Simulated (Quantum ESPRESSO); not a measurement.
# Bands by layer and vacuum level of the (100) face of rock-salt MgO (16-atom slab), part 4 of 6

Aim: the bands that angle-resolved photoemission would see on the (100) face of rock-salt MgO (16-atom slab), and the vacuum level.

Quantum ESPRESSO 7.5; DFT, PBEsol, plane waves, ultrasoft GBRV pseudopotentials, scalar-relativistic.

So far, gap on the k-mesh (eV): step 2 (relaxation) 3.75.

## 5. Projected DOS and spectra (continued)

The intensity has structure finer than the step of the table below, so its rows give means over 0.5 eV, whole bins alone (the curve runs from -18.8 to 1.38 eV). Peaks (eV: height): Mg L2,3 -16.12: 64.6, -3.62: 99.2; O K -3.62: 55.9, -0.82: 100.0; O K, E along x -3.62: 56.6, -0.92: 99.2; O K, E along y -3.62: 56.6, -0.92: 99.2; O K, E along z -3.62: 54.7, -0.62: 117.

Shapes are the site's partial DOS without matrix elements, which overweights lines from ligand s bands. The intensity by emission energy less the core level's binding energy, zero at the valence-band maximum; means over each step; values in % of the unpolarised maximum:

```
emission energy less the core level's binding energy (eV)  Mg L2,3     O K  O K, E along x  O K, E along y  O K, E along z
                                                    -18.5  0.00304  0.0237          0.0237          0.0237          0.0237
                                                    -18.0  0.00555  0.0256          0.0256          0.0256          0.0257
                                                    -17.5    0.625  0.0287          0.0285          0.0285          0.0292
                                                    -17.0     20.9  0.0426          0.0408          0.0408          0.0462
                                                    -16.5     53.4  0.0937          0.0883          0.0883           0.105
                                                    -16.0     60.8   0.180           0.173           0.173           0.194
                                                    -15.5     31.9   0.157           0.146           0.146           0.178
                                                    -15.0     5.14  0.0778          0.0734          0.0734          0.0865
                                                    -14.5   0.0386  0.0452          0.0448          0.0448          0.0459
                                                    -14.0  0.00383  0.0453          0.0454          0.0454          0.0453
                                                    -13.5  0.00242  0.0485          0.0486          0.0486          0.0482
                                                    -13.0  0.00174  0.0526          0.0528          0.0528          0.0522
                                                    -12.5  0.00136  0.0576          0.0578          0.0578          0.0571
                                                    -12.0  0.00114  0.0635          0.0638          0.0638          0.0628
                                                    -11.5   1.0e-3  0.0704          0.0708          0.0708          0.0696
                                                    -11.0   9.2e-4  0.0787          0.0792          0.0792          0.0777
                                                    -10.5   8.9e-4  0.0886          0.0892          0.0892          0.0874
                                                    -10.0   8.9e-4   0.101           0.101           0.101          0.0991
                                                     -9.5   9.2e-4   0.115           0.116           0.116           0.113
                                                     -9.0   9.9e-4   0.134           0.135           0.135           0.131
                                                     -8.5  0.00111   0.157           0.159           0.159           0.154
                                                     -8.0  0.00130   0.188           0.190           0.190           0.184
                                                     -7.5  0.00157   0.229           0.232           0.232           0.224
                                                     -7.0  0.00200   0.287           0.291           0.291           0.280
                                                     -6.5  0.00271   0.374           0.380           0.380           0.364
                                                     -6.0  0.00400   0.517           0.525           0.525           0.501
                                                     -5.5  0.00691   0.792           0.806           0.806           0.764
                                                     -5.0    0.512    1.72            1.76            1.76            1.66
                                                     -4.5     19.5    8.95            9.12            9.12            8.60
                                                     -4.0     64.9    33.9            34.7            34.7            32.4
                                                     -3.5     89.5    51.8            53.1            53.1            49.3
                                                     -3.0     43.4    33.8            35.7            35.7            30.0
                                                     -2.5     20.2    31.8            33.1            33.1            29.1
                                                     -2.0     17.9    45.0            47.0            47.0            40.9
                                                     -1.5     16.6    73.1            73.4            73.4            72.4
                                                     -1.0     7.89    97.2            96.4            96.4            98.9
                                                     -0.5     3.46    86.7            78.7            78.7             103
                                                      0.0    0.410    27.8            27.9            27.9            27.7
                                                      0.5  0.00369    3.73            3.73            3.73            3.74
                                                      1.0  0.00169    1.48            1.44            1.44            1.55
```

Broadened DOS, unweighted empty DOS against E, zero at the valence-band maximum; read off at these points:

```
E (eV)  broadened DOS, unweighted empty DOS (states/eV/cell)
  3.00                                                2.5e-4
  3.50                                                0.0589
  4.00                                                 0.468
  4.50                                                 0.721
  5.00                                                  1.09
  5.50                                                  1.56
  6.00                                                  1.90
  6.50                                                  2.56
  7.00                                                  3.04
  7.50                                                  3.42
  8.00                                                  5.22
  8.13                                                  5.33
```

The spectra weight each projected shell by its atomic cross section (Dirac–Hartree–Slater) and angular factor, for unpolarised light with the analyser at 54.7° from the beam. Broadening, on top of any smearing of the DOS itself: a Gaussian of 0.15 eV and a Lorentzian of 0.05 eV plus 0 times the binding energy (full widths). Each atom is damped by exp[−depth/(λ cos θ)], θ = 0° from the normal, λ from the universal curve. Curves are cut 10 eV under the photon energy, above any shell that the free atom's threshold puts out of reach, or at the lower edge of the window: 11.2 eV at 21.2 eV, 18.8 eV at 60 eV, 18.8 eV at 1486.7 eV, 18.8 eV at 8047.8 eV and 18.8 eV at 9251.7 eV. A star in tables and legends marks shells that hold the states left over by the projection (2.0 % of the filled ones), a stand-in for orbitals that the files don't project on. Dipole terms alone, which is rough above 3 keV; no background, satellites or final-state effects.

Share of each shell in the spectrum's area (%), by photon energy:

```
shell  21.2 eV  60 eV  1486.7 eV  8047.8 eV  9251.7 eV
Mg 3s      0.3    0.5        4.1        6.7        6.8
 O 2s      0.0   13.3       80.0       89.9       90.1
 O 2p     99.7   86.1       15.8        3.4        3.0
```

Cross sections used, in Mb an electron:

```
shell  21.2 eV  60 eV  1486.7 eV  8047.8 eV  9251.7 eV
Mg 3s     0.12  0.058     1.8e-4     2.0e-6     1.4e-6
 O 2s        -   0.41     9.4e-4     7.3e-6     4.8e-6
 O 2p      2.7   0.89     6.3e-5     9.4e-8     5.3e-8
```

Wall times in the study that this comes from, which may hold more runs than are used here (PBEsol, MgO, 16 atoms, k-mesh 12×12×1, cutoff 544.2 eV), all on 4 MPI ranks of Arm Neoverse V1, shared host:

| program | run | wall time |
| --- | --- | --- |
| Quantum ESPRESSO's pw.x | SCF | 5.8 min |
| Quantum ESPRESSO's projwfc.x | projections | 3 s |

Each time is that of one step. Some steps read the files of earlier runs, which need not all be listed here.

[end of part 4 of 6]

[Logs are printed without paths, hosts, clocks, repeated set-up lines and the standing remarks that a program may print on its own settings, such as how far it seeks lower states.]

[Hosts, paths, dates, database ids (printed as entryN), source tags and the programs' standing remarks are cut or masked in the printed files.]

[Maps of the electrostatic potential energy from the unnamed code leave out the sawtooth potential of an applied field or a dipole correction, so their vacuum need not be flat; work functions include it.]
